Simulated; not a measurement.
**Preparing ThTi2O6 (C2/m) as a host crystal**

Aim: the runs on the perfect crystal ThTi2O6 (C2/m) that a defect calculation needs first.

Program: an electronic-structure code. Level of theory: plane-wave PAW DFPT, PBEsol; dielectric tensors, Born charges and zone-centre modes of the host; PAW set soft_1, in the first sound run; inputs show where later runs differ. Results are calculated unless marked as measured.

Report form: the programs' logs are mostly left out.

## Step 1: Set-up

The structure is monoclinic, space group C2/m (No. 12). The conventional cell has a = 9.853 Å, b = 3.809 Å, c = 7.014 Å, α = 90.00°, β = 119.75°, γ = 90.00°. Th has 8 O at 2.31 to 2.78 Å nearest. Nearest to Ti lie 6 O at 1.85 to 2.10 Å. O has 3 Ti at 1.97 to 2.10 Å and 1 Th at 2.78 Å nearest. O has 1 Ti at 1.87 Å and 2 Th at 2.32 Å nearest. Nearest to O lie 2 Ti at 1.85 to 2.04 Å and 1 Th at 2.31 Å. Farther neighbours and most contacts between anions are not listed.

## Step 2: Dielectric tensors of the host

The response to a uniform electric field gives the electronic dielectric tensor.

Input file eps/input.yaml:

```yaml
crystal:
  lattice:
    - [4.9266243559, -1.9044100456, -0.0184850511]
    - [4.9266243559, 1.9044100456, -0.0184850511]
    - [-3.457342978, 0.0, 6.1024480694]
  atoms:
    - { symbol: Th, position: [0.0, 0.0, 0.0] }
    - { symbol: Ti, position: [0.1768140735, 0.1768140735, 0.6066799075] }
    - { symbol: Ti, position: [0.8231859265, 0.8231859265, 0.3933200925] }
    - { symbol: O, position: [0.7240268121, 0.7240268121, 0.59781684] }
    - { symbol: O, position: [0.2759731879, 0.2759731879, 0.40218316] }
    - { symbol: O, position: [0.3451014027, 0.3451014027, 0.8939057841] }
    - { symbol: O, position: [0.9752489957, 0.9752489957, 0.3109762309] }
    - { symbol: O, position: [0.0247510043, 0.0247510043, 0.6890237691] }
    - { symbol: O, position: [0.6548985973, 0.6548985973, 0.1060942159] }
basis:
  ecutwfc: 420
hamiltonian:
  xc: pbesol
  pseudopotentials: { kind: paw, paw: { folder: soft_1 }, xc_functional: pbe }
kpoints:
  mp_grid: { grid: [7, 7, 4] }
scf:
  occupations: { method: fixed }
  max_iter: 100
phonons:
  method: dfpt
  dielectric: true
  rigid_motions: translations
```

Command:

```console
$ dft run input.yaml --threads 4 --pin off --max-ram 17899MiB --backend cpu --events-out ev --progress --plain --runs-dir out
```

Run time: 5.8 min. Hardware: 4 threads of Arm Neoverse V2, shared host; peak memory 2.5 GiB.

Electronic dielectric tensor:

```
5.55 0.00 0.29
0.00 5.68 0.00
0.29 0.00 5.39
```

Static dielectric tensor:

```
24.55  0.00  6.17
 0.00 40.35  0.00
 6.17  0.00 27.77
```

The principal values of the electronic dielectric tensor are 5.17, 5.68 and 5.77. The principal values of the static dielectric tensor are 19.78, 32.53 and 40.35.

## Step 3: Defect free supercell relaxed in its symmetry

This cell, the one that will hold the defects, is built from the relaxed host. Its coarser k-points can move the atoms a little, so it is relaxed from the symmetric sites, as the reference for the test of stability.

This step: plane-wave PAW DFT, PBEsol; relaxation of the defect-free supercell in its symmetry; PAW set soft_1.

System of this step: ThTi2O6 (C2/m). The cell holds 72 atoms: 8 Th, 16 Ti and 48 O. Its edges and angles: a = 7.618 Å, b = 10.564 Å, c = 13.084 Å, α = 71.9°, β = 73.1°, γ = 68.9°.

Input file pristine.symmetric/input.yaml:

```yaml
crystal:
  lattice:
    - [0.0, -7.6176401822, 0.0]
    - [-9.8532487119, -3.8088200911, 0.0369701022]
    - [-2.9385627558, -3.8088200911, -12.1679260366]
  atoms:
    - { symbol: Th, position: [0.0, 0.0, 0.0] }
    - { symbol: Ti, position: [0.0884070368, 0.1265258802, 0.1966600462] }
    - { symbol: Ti, position: [0.4115929632, 0.3734741198, 0.3033399538] }
    - { symbol: O, position: [0.362013406, 0.0748816079, 0.20109158] }
    - { symbol: O, position: [0.137986594, 0.4251183921, 0.29890842] }
    - { symbol: O, position: [0.1725507014, 0.1018514893, 0.053047108] }
    - { symbol: O, position: [0.4876244978, 0.1802391198, 0.3445118846] }
    - { symbol: O, position: [0.0123755022, 0.3197608802, 0.1554881154] }
[... 60 atom lines left out ...]
    - { symbol: O, position: [0.6725507014, 0.6018514893, 0.553047108] }
    - { symbol: O, position: [0.9876244978, 0.6802391198, 0.8445118845] }
    - { symbol: O, position: [0.5123755022, 0.8197608802, 0.6554881154] }
    - { symbol: O, position: [0.8274492986, 0.8981485107, 0.946952892] }
basis:
  ecutwfc: 420
  xc_grid: 2
hamiltonian:
  xc: pbesol
  pseudopotentials: { kind: paw, paw: { folder: soft_1 }, xc_functional: pbe }
kpoints:
  mp_grid: { grid: [1, 1, 1] }
scf:
  occupations: { method: fermi_dirac, width: 0.01 }
  max_iter: 100
  lower_state_search: "off"
output:
  forces: true
relax:
  f_tol: 0.015
  max_steps: 60
  escape_saddle: false
checkpoint:
  write: "../pristine.symmetric.run"
  compress: false
  write_wavefunctions: false
  write_every: 100000
```

Wall time 33 s (4 threads); peak memory 1.3 GiB.

The steps of the relaxation:

| step | energy less that of the first step (eV) | largest force component (eV/Å) |
| --- | --- | --- |
| 1 | 0.0000 | 0.1856 |
| 2 | -0.0269 | 0.0664 |
| 3 | -0.0321 | 0.0161 |
| 4 | -0.0310 | 0.0386 |
| 5 | -0.0330 | 0.0060 |

Relaxation step 4 was tried and not accepted.

The run keeps the 32 symmetry operations that it works with, so distortions that break them were not tested.

The atoms that moved most (Å):

| atom | dx | dy | dz | length |
| --- | --- | --- | --- | --- |
| O5 | -0.008 | 0.000 | -0.015 | 0.017 |
| O41 | -0.008 | 0.000 | -0.015 | 0.017 |
| O59 | -0.008 | 0.000 | -0.015 | 0.017 |
| O23 | -0.008 | 0.000 | -0.015 | 0.017 |
| O22 | 0.008 | 0.000 | 0.015 | 0.017 |
| O58 | 0.008 | 0.000 | 0.015 | 0.017 |
| O31 | 0.008 | 0.000 | 0.015 | 0.017 |
| O67 | 0.008 | 0.000 | 0.015 | 0.017 |

The relaxation ends 0.5 meV an atom lower, with a largest force component of 0.006 eV/Å.

## Step 4: Defect free supercell relaxed from displaced atoms

This step: plane-wave PAW DFT, PBEsol; relaxation of the defect-free supercell from random displacements, a test of the host's stability; PAW set soft_1.

pristine.rattled/input.yaml, as its differences from pristine.symmetric/input.yaml of step 3:

```diff
@@ -94,6 +94,6 @@
   f_tol: 0.015
-  max_steps: 60
-  escape_saddle: false
+  max_steps: 120
+  random_displacement: { amplitude: 0.06, seed: 7899 }
 checkpoint:
-  write: "../pristine.symmetric.run"
+  write: "../pristine.rattled.run"
   compress: false
```

Wall time 32 s (4 threads); peak memory 1.3 GiB.

Step by step:

| step | energy less that of the first step (eV) | largest force component (eV/Å) |
| --- | --- | --- |
| 1 | 0.0000 | 2.7561 |
| 2 | -0.9419 | 3.6929 |
| 3 | -2.0685 | 0.0844 |
| 4 | -2.0839 | 0.0099 |
| 5 | -2.0839 | 0.0099 |

The atoms that moved most (Å, from the sites as typed, ahead of the random displacement, the mean shift of all atoms taken out):

| atom | dx | dy | dz | length |
| --- | --- | --- | --- | --- |
| O49 | 0.008 | 0.000 | 0.016 | 0.018 |
| O59 | -0.008 | 0.001 | -0.016 | 0.018 |
| O14 | -0.008 | 0.000 | -0.015 | 0.017 |
| O22 | 0.008 | -0.001 | 0.015 | 0.017 |
| O58 | 0.008 | 0.000 | 0.014 | 0.016 |
| O40 | 0.008 | 0.001 | 0.014 | 0.016 |
| O41 | -0.008 | -0.001 | -0.014 | 0.016 |
| O50 | -0.008 | 0.000 | -0.014 | 0.016 |

The relaxation ends 29 meV an atom lower than the displaced start, with a largest force component of 0.0099 eV/Å.

## Step 5: Host on a dense mesh

This step: plane-wave PAW DFT, PBEsol; single point of the defect-free host, a test of the k-point sampling; PAW set soft_1.

System of this step: ThTi2O6 (C2/m). The structure is monoclinic, space group C2/m (No. 12). The conventional cell has a = 9.853 Å, b = 3.809 Å, c = 7.014 Å, α = 90.00°, β = 119.75°, γ = 90.00°. Nearest to Th lie 8 O at 2.31 to 2.78 Å. Ti has 6 O at 1.85 to 2.10 Å nearest. O has 3 Ti at 1.97 to 2.10 Å and 1 Th at 2.78 Å nearest. O has 1 Ti at 1.87 Å and 2 Th at 2.32 Å nearest. Nearest to O lie 2 Ti at 1.85 to 2.04 Å and 1 Th at 2.31 Å. Farther neighbours and most contacts between anions are not listed.

dense/input.yaml, as its differences from eps/input.yaml of step 2:

```diff
@@ -17,2 +17,3 @@
   ecutwfc: 420
+  xc_grid: 2
 hamiltonian:
@@ -21,9 +22,11 @@
 kpoints:
-  mp_grid: { grid: [7, 7, 4] }
+  mp_grid: { grid: [8, 8, 5] }
 scf:
-  occupations: { method: fixed }
+  occupations: { method: fermi_dirac, width: 0.01 }
   max_iter: 100
-phonons:
-  method: dfpt
-  dielectric: true
-  rigid_motions: translations
+  lower_state_search: "off"
+checkpoint:
+  write: "../dense.run"
+  compress: false
+  write_wavefunctions: false
+  write_every: 100000
```

Run time: 6 s. Hardware: 4 threads; peak memory 0.7 GiB.

## Step 6: Defect free supercell at the zone centre

The supercell is run at the zone centre, to see how far that sampling misses the dense mesh.

System of this step: ThTi2O6 (C2/m). The cell holds 72 atoms: 8 Th, 16 Ti and 48 O. Its edges and angles: a = 7.618 Å, b = 10.564 Å, c = 13.084 Å, α = 71.9°, β = 73.1°, γ = 68.9°.

pristine.sampling_gamma/input.yaml, as its differences from pristine.rattled/input.yaml of step 4:

```diff
@@ -90,10 +90,4 @@
   lower_state_search: "off"
-output:
-  forces: true
-relax:
-  f_tol: 0.015
-  max_steps: 120
-  random_displacement: { amplitude: 0.06, seed: 7899 }
 checkpoint:
-  write: "../pristine.rattled.run"
+  write: "../pristine.sampling_gamma.run"
   compress: false
```

Run time: 7.4 s. Hardware: 4 threads; peak memory 1.3 GiB; 27 s of CPU time.

## Step 7: Outcome

| Property | Result |
| --- | --- |
| electronic dielectric constant | principal values (5.17, 5.68, 5.77) |
| static dielectric constant | principal values (19.78, 32.53, 40.35) |
| gap on the k-mesh of the response run (PBEsol) | 3.04 eV |
| supercell relaxed in its symmetry less the displaced and relaxed one | 0.000 eV |
| energy an atom at the zone centre alone less that on the dense mesh | -0.008 eV |

What this shows: Step 3: First to last step the energy falls by 0.033 eV; the largest move, 0.017 Å, is that of O5 and 15 other atoms alike. Step 4: The energy fell by 2.084 eV from the randomly displaced start; against the sites as typed, O49 ends farthest off, by 0.02 Å, once the mean shift is taken out. The displaced cell ends within 0.01 eV of the symmetric one relaxed in its symmetry, so no lower structure shows in this supercell. The k-mesh can miss the band edges, so this gap is an upper bound at this level. All at zero temperature.

[Logs are printed without paths, hosts, clocks, repeated set-up lines and the standing remarks that a program may print on its own settings, such as how far it seeks lower states.]

[Hosts, paths, dates, database ids (printed as entryN), source tags and the programs' standing remarks are cut or masked in the printed files.]

[Runs of the host that timed out are not shown.]

[For some hosts the program warned that the k-mesh of the response run may be too coarse for force constants and the static dielectric constant; such warnings are not always shown.]
